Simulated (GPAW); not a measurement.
**Optical response of SnO2 (Cassiterite)**

Wanted: where SnO2 (Cassiterite) starts to absorb, how strongly, and its refractive index.

Program: GPAW 26.7.0. Level of theory: DFT, PBE, plane-wave PAW (GPAW data sets), scalar-relativistic, RPA, optical limit. Results are calculated unless marked as measured.

This is a report of a sequence of runs, with most program output left out.

## (1) The starting structure

It takes space group P4_2/mnm (No. 136, tetragonal). Conventional cell: a = 4.738 Å, b = 4.738 Å, c = 3.187 Å, α = 90.00°, β = 90.00°, γ = 90.00°. Nearest to Sn lie 6 O at 2.05 to 2.06 Å. Nearest to O lie 3 Sn at 2.05 to 2.06 Å. Farther neighbours and most contacts between anions are not listed.

As a file:

```cif
data_structure
_symmetry_space_group_name_H-M 'P4_2/mnm'
_symmetry_Int_Tables_number 136
_cell_length_a 4.7380
_cell_length_b 4.7380
_cell_length_c 3.1865
_cell_angle_alpha 90.000
_cell_angle_beta 90.000
_cell_angle_gamma 90.000
_cell_volume 71.53
loop_
_atom_site_label
_atom_site_type_symbol
_atom_site_symmetry_multiplicity
_atom_site_Wyckoff_symbol
_atom_site_fract_x
_atom_site_fract_y
_atom_site_fract_z
_atom_site_occupancy
Sn1 Sn 2 a 0.50000 0.50000 0.50000 1
O1 O 4 f 0.80710 0.19290 0.50000 1
```

## (2) Ground state

First the ground state: is it a metal or has it a gap?

This step: DFT, PBE, plane-wave PAW (GPAW data sets), scalar-relativistic, ground state (GPAW 26.7.0).

Contents of gs.py:

```python
from ase import Atoms
from ase.dft.bandgap import bandgap
from gpaw import GPAW, PW, FermiDirac

atoms = Atoms(['Sn', 'Sn', 'O', 'O', 'O', 'O'],
              cell=[[4.738000000000, 0.000000000000, 0.000000000000],
                    [0.000000000000, 4.738000000000, 0.000000000000],
                    [0.000000000000, 0.000000000000, 3.186500000000]],
              scaled_positions=[[0.500000000000, 0.500000000000, 0.500000000000],
                                [0.000000000000, 0.000000000000, 0.000000000000],
                                [0.807100000000, 0.192900000000, 0.500000000000],
                                [0.692900000000, 0.692900000000, 0.000000000000],
                                [0.192900000000, 0.807100000000, 0.500000000000],
                                [0.307100000000, 0.307100000000, 0.000000000000]],
              pbc=[True, True, True])
atoms.calc = GPAW(mode=PW(500), xc='PBE', kpts={'size': (5, 5, 7), 'gamma': True},
                  occupations=FermiDirac(0.05), maxiter=150, txt='gs.txt')
print('energy (eV)', atoms.get_potential_energy())
print('Fermi level (eV)', atoms.calc.get_fermi_level())
print('valence electrons', atoms.calc.get_number_of_electrons())
print('gap (eV)', bandgap(atoms.calc, output=None)[0])
print('direct gap (eV)', bandgap(atoms.calc, direct=True, output=None)[0])
atoms.calc.write('gs.gpw')
```

Run with:

```sh
$ OMP_NUM_THREADS=1 python gs.py
```

Elapsed: 41 s, on 1 thread of Arm Neoverse V1, shared host; peak memory 0.19 GiB.

Numbers from this step:

| Property | Result |
| --- | --- |
| energy | -37.05 eV |
| Fermi energy | 6.726 eV |
| gap on the k-mesh | 1.284 eV |
| direct gap on the mesh | 1.284 eV |
| electrons | 52 |

There is a gap, 1.28 eV on this mesh (points off the mesh can give less), so no carriers' term is needed.

## (3) Bands for the response

At the fixed density, many empty bands are solved on the mesh of the response, since the spectrum sums over them.

This step: DFT, PBE, plane-wave PAW (GPAW data sets), scalar-relativistic, bands at fixed density (GPAW 26.7.0).

Contents of nscf.py:

```python
from ase.dft.bandgap import bandgap
from gpaw import GPAW, FermiDirac

calc = GPAW('gs.gpw').fixed_density(kpts={'size': (6, 6, 8), 'gamma': True}, nbands=57, convergence={'bands': 51},
                                    occupations=FermiDirac(0.001), txt='nscf.txt')
print('gap (eV)', bandgap(calc, output=None)[0])
print('direct gap (eV)', bandgap(calc, direct=True, output=None)[0])
print('top band over the Fermi level (eV)', min(calc.get_eigenvalues(kpt=k)[50] for k in range(len(calc.get_ibz_k_points()))) - calc.get_fermi_level())
calc.write('full.gpw', mode='all')
```

Run with:

```sh
$ OMP_NUM_THREADS=1 python nscf.py
```

Wall time 2.4 min (1 thread); peak memory 0.3 GiB.

## (4) Dielectric function, RPA

Local fields let the induced charge screen the field inside the cell, which as a rule lowers ε, most along directions where the density is uneven.

This step: DFT, PBE, plane-wave PAW (GPAW data sets), scalar-relativistic, RPA, optical limit (GPAW 26.7.0).

Contents of df.py:

```python
from gpaw.response.df import DielectricFunction

df = DielectricFunction('full.gpw', frequencies={'type': 'nonlinear', 'domega0': 0.03, 'omega2': 8},
                        ecut=30,
                        eta=0.1,
                        nbands=51,
                        txt='df.txt')
for direction in ['x', 'z']:
    df.get_dielectric_function(xc='RPA', direction=direction, filename=f'df_{direction}.csv')
```

Run with:

```sh
$ OMP_NUM_THREADS=1 python df.py
```

Run time: 24 s. Hardware: 1 thread; peak memory 0.26 GiB.

This step gave:

```
electronic dielectric constant ε∞, mean over x, y and z (by symmetry where fewer were run) : 4.245
```

Some rows of df_x.csv (energy; Re and Im without local fields; Re and Im with them):

```text
0.000000, 4.233939, 0.000000, 4.153154, 0.000000
0.555532, 4.266222, 0.012096, 4.185279, 0.012041
1.143969, 4.390142, 0.033220, 4.308791, 0.033154
1.768324, 4.810372, 0.169474, 4.729369, 0.170002
2.431988, 4.718963, 0.283694, 4.633490, 0.284291
3.138794, 4.783536, 0.823122, 4.695881, 0.833776
3.893091, 4.090204, 1.182713, 3.946554, 1.195522
4.699832, 4.467806, 1.386528, 4.330121, 1.403995
5.564682, 5.057537, 1.975231, 4.899419, 2.002805
6.494155, 4.311632, 3.269401, 3.996564, 3.182785
7.495775, 2.301664, 2.846952, 2.218038, 2.903625
8.578281, 3.693215, 1.953267, 3.476471, 1.821574
9.751884, 2.109305, 4.367875, 2.163532, 4.121887
11.028587, 0.908291, 2.574880, 0.770254, 2.718353
12.422601, 1.571960, 2.328509, 1.399253, 2.270562
13.950874, 1.209961, 4.198957, 1.339924, 3.837880
15.633783, -0.467625, 2.509325, -0.350493, 2.450209
17.496047, -0.407570, 1.880181, -0.168768, 1.667689
19.567954, -0.146472, 1.061877, 0.005988, 1.061035
21.887015, 0.161673, 0.984227, 0.326607, 1.011803
24.500258, 0.248381, 0.539116, 0.266185, 0.613552
```

The Im ε has structure finer than the step of the table below, so its rows give means over 1 eV, whole bins alone (the curve runs from 0 to 24.7 eV). Peaks (eV: height): E ∥ x 2.1: 1.23, 3.4: 1.65, 6.4: 3.39, 6.9: 4.10, 9.8: 4.12, 14.2: 3.86; E ∥ z 4.2: 3.13, 6.4: 3.64, 7.8: 6.34, 8.8: 7.96, 14.5: 3.34.

Sum at mesh points, not converged in k; values under the direct gap are tails of Lorentzian lines. Im ε against photon energy; means over each step:

```csv
photon energy (eV),E ∥ x,E ∥ z
1,0.0299,0.0152
2,0.411,0.0442
3,1.10,0.529
4,1.20,1.45
5,1.42,1.83
6,2.42,2.86
7,3.54,3.35
8,2.46,5.63
9,3.12,6.55
10,3.77,4.17
11,2.83,2.66
12,2.38,2.03
13,2.52,2.10
14,3.58,2.97
15,2.84,2.43
16,2.18,2.20
17,1.80,2.00
18,1.42,1.46
19,1.09,1.07
20,0.879,0.884
21,0.905,0.732
22,0.905,0.635
23,0.793,0.570
24,0.710,0.651
```

The reflectivity at normal incidence has structure finer than the step of the table below, so its rows give means over 0.5 eV, whole bins alone (the curve runs from 0 to 24.7 eV). Peaks (eV: height): E ∥ x 6.82: 20.8, 10.24: 22.2, 14.59: 26.7, 15.63: 25.5, 16.75: 24.2, 18.05: 26.8, 19.81: 19.9; E ∥ z 7.85: 27.8, 9.15: 38.2, 9.89: 31.5, 10.81: 32.0, 14.68: 26.9, 17.39: 30.1, 19.33: 31.4.

Sum at mesh points, not converged in k. Reflectivity at normal incidence against photon energy; means over each step:

```csv
photon energy (eV),E ∥ x (%),E ∥ z (%)
0.5,11.8,12.7
1.0,12.1,12.9
1.5,12.9,13.3
2.0,13.5,13.8
2.5,13.9,14.7
3.0,13.9,16.6
3.5,13.6,16.3
4.0,12.7,18.2
4.5,13.4,15.8
5.0,14.3,17.5
5.5,15.3,18.2
6.0,16.7,19.9
6.5,18.2,19.0
7.0,19.9,20.4
7.5,15.6,24.0
8.0,13.3,25.8
8.5,12.8,28.2
9.0,17.6,35.6
9.5,19.8,30.0
10.0,20.6,29.4
10.5,18.4,28.8
11.0,17.0,28.0
11.5,13.9,17.3
12.0,13.7,16.0
12.5,12.2,11.6
13.0,13.4,11.6
13.5,15.6,15.3
14.0,21.2,19.9
14.5,25.5,22.6
15.0,24.3,21.5
15.5,23.9,18.9
16.0,21.9,23.6
16.5,23.1,20.5
17.0,22.0,22.2
17.5,22.1,27.2
18.0,25.3,27.0
18.5,21.6,26.2
19.0,18.0,25.7
19.5,18.2,23.5
20.0,17.4,21.1
20.5,11.5,19.9
21.0,11.4,19.8
21.5,11.6,17.5
22.0,12.2,11.3
22.5,13.4,14.5
23.0,10.6,9.53
23.5,12.3,8.93
24.0,13.0,8.25
```

The loss function −Im 1/ε at q → 0 has structure finer than the step of the table below, so its rows give means over 0.5 eV, whole bins alone (the curve runs from 0 to 24.7 eV). Peaks (eV: height): E ∥ x 20.31: 1.30, 21.48: 1.15, 22.58: 1.32, 24.35: 1.42; E ∥ z 12.34: 0.538, 19.45: 1.25, 21.62: 1.77, 22.58: 1.78, 23.74: 1.37.

Sum at mesh points, not converged in k; values under the direct gap are tails of Lorentzian lines. Table of loss function −Im 1/ε at q → 0 by energy loss; means over each step:

```csv
energy loss (eV),E ∥ x,E ∥ z
0.5,6.2e-4,3.5e-4
1.0,0.00147,7.3e-4
1.5,0.00373,0.00119
2.0,0.0296,0.00184
2.5,0.0233,0.00320
3.0,0.0464,0.0141
3.5,0.0689,0.0381
4.0,0.0612,0.0414
4.5,0.0621,0.0554
5.0,0.0679,0.0560
5.5,0.0686,0.0642
6.0,0.0812,0.0732
6.5,0.105,0.0946
7.0,0.146,0.0850
7.5,0.199,0.0835
8.0,0.190,0.114
8.5,0.148,0.114
9.0,0.143,0.134
9.5,0.170,0.217
10.0,0.213,0.233
10.5,0.270,0.271
11.0,0.314,0.396
11.5,0.319,0.465
12.0,0.317,0.451
12.5,0.305,0.470
13.0,0.268,0.352
13.5,0.242,0.286
14.0,0.236,0.323
14.5,0.283,0.328
15.0,0.366,0.444
15.5,0.398,0.438
16.0,0.475,0.421
16.5,0.484,0.548
17.0,0.559,0.462
17.5,0.588,0.538
18.0,0.652,0.615
18.5,0.876,0.722
19.0,0.896,0.833
19.5,0.962,1.10
20.0,1.17,1.03
20.5,1.15,1.28
21.0,0.966,1.32
21.5,1.09,1.64
22.0,0.961,1.43
22.5,1.22,1.54
23.0,1.14,1.47
23.5,1.13,1.24
24.0,1.37,1.25
```

The Im ε, E ∥ x has structure finer than the step of the table below, so its rows give means over 1 eV, whole bins alone (the curve runs from 0 to 24.7 eV). Peaks (eV: height): without local fields 2.1: 1.22, 3.4: 1.62, 6.9: 4.53, 9.8: 4.37, 14.2: 4.23; with local fields 2.1: 1.23, 3.4: 1.65, 6.4: 3.39, 6.9: 4.10, 9.8: 4.12, 14.2: 3.86.

Sum at mesh points, not converged in k; values under the direct gap are tails of Lorentzian lines. Im ε, E ∥ x against photon energy; means over each step:

```csv
photon energy (eV),without local fields,with local fields
1,0.0299,0.0299
2,0.409,0.411
3,1.08,1.10
4,1.20,1.20
5,1.42,1.42
6,2.46,2.42
7,3.76,3.54
8,2.52,2.46
9,3.32,3.12
10,3.92,3.77
11,2.82,2.83
12,2.44,2.38
13,2.80,2.52
14,3.93,3.58
15,2.93,2.84
16,2.25,2.18
17,1.95,1.80
18,1.49,1.42
19,1.12,1.09
20,0.867,0.879
21,0.902,0.905
22,0.854,0.905
23,0.732,0.793
24,0.612,0.710
```

From ε follow the optical constants at some laser and lamp lines:

```csv
wavelength (nm),n x,k x,R (%) x,1/α x,n z,k z,R (%) z,1/α z
1550,2.05,0.005,11.9,27 µm,2.12,0.003,12.8,46 µm
1064,2.08,0.008,12.3,10 µm,2.13,0.004,13.0,20 µm
800,2.12,0.018,12.9,3.5 µm,2.15,0.006,13.3,10 µm
633,2.25,0.148,15.0,341 nm,2.18,0.009,13.7,5.6 µm
532,2.10,0.067,12.6,628 nm,2.22,0.014,14.3,3.1 µm
365,2.12,0.390,14.2,74 nm,2.28,0.232,15.7,125 nm
248,2.16,0.385,14.7,51 nm,2.37,0.319,17.2,62 nm
```

Below the direct gap, k and the depth come from the tails of the Lorentzian lines, not from transitions.

Rows near the edge hang on the gap, which this functional as a rule makes too small, and phonon-assisted absorption is left out.

## (5) Results

```json
{"electronic dielectric constant ε∞, mean over x, y and z (by symmetry where fewer were run) (RPA)": "4.25"}
```

What this shows: At this level (PBE, RPA) SnO2 has a mean ε∞ = 4.25 and n = 2.05 at 1550 nm (E ∥ x). On the mesh the gap is 1.28 eV and the least direct gap 1.28 eV. Local fields change the static value along x from 4.23 to 4.15 (-2 %). The static values by axis are 4.15 (x), 4.43 (z). Excitons and phonon-assisted transitions are missing; PBE gaps are as a rule too small, which pulls the onset down and ε∞ up. Spin-orbit coupling is left out although heavy atoms are present. The curves end at 25 eV, about where the summed bands run out. In this version of GPAW the matrix elements of the optical limit are incomplete, which can lower ε − 1 by up to a tenth where first-row anions or d states rule, and shift it by more in d metals. The sum runs over mesh points 0.25 Å⁻¹ apart with no interpolation, so peaks are partly noise of the mesh; over so small a direct gap single mesh points weigh heavily, so ε∞, n and their changes from run to run can be far off.

[Machine, clock and banner lines and Python warnings are left out of the logs.]

[Logs are printed without paths, hosts, clocks, repeated set-up lines and the standing remarks that a program may print on its own settings, such as how far it seeks lower states.]

[Hosts, paths, dates, database ids (printed as entryN), source tags and the programs' standing remarks are cut or masked in the printed files.]
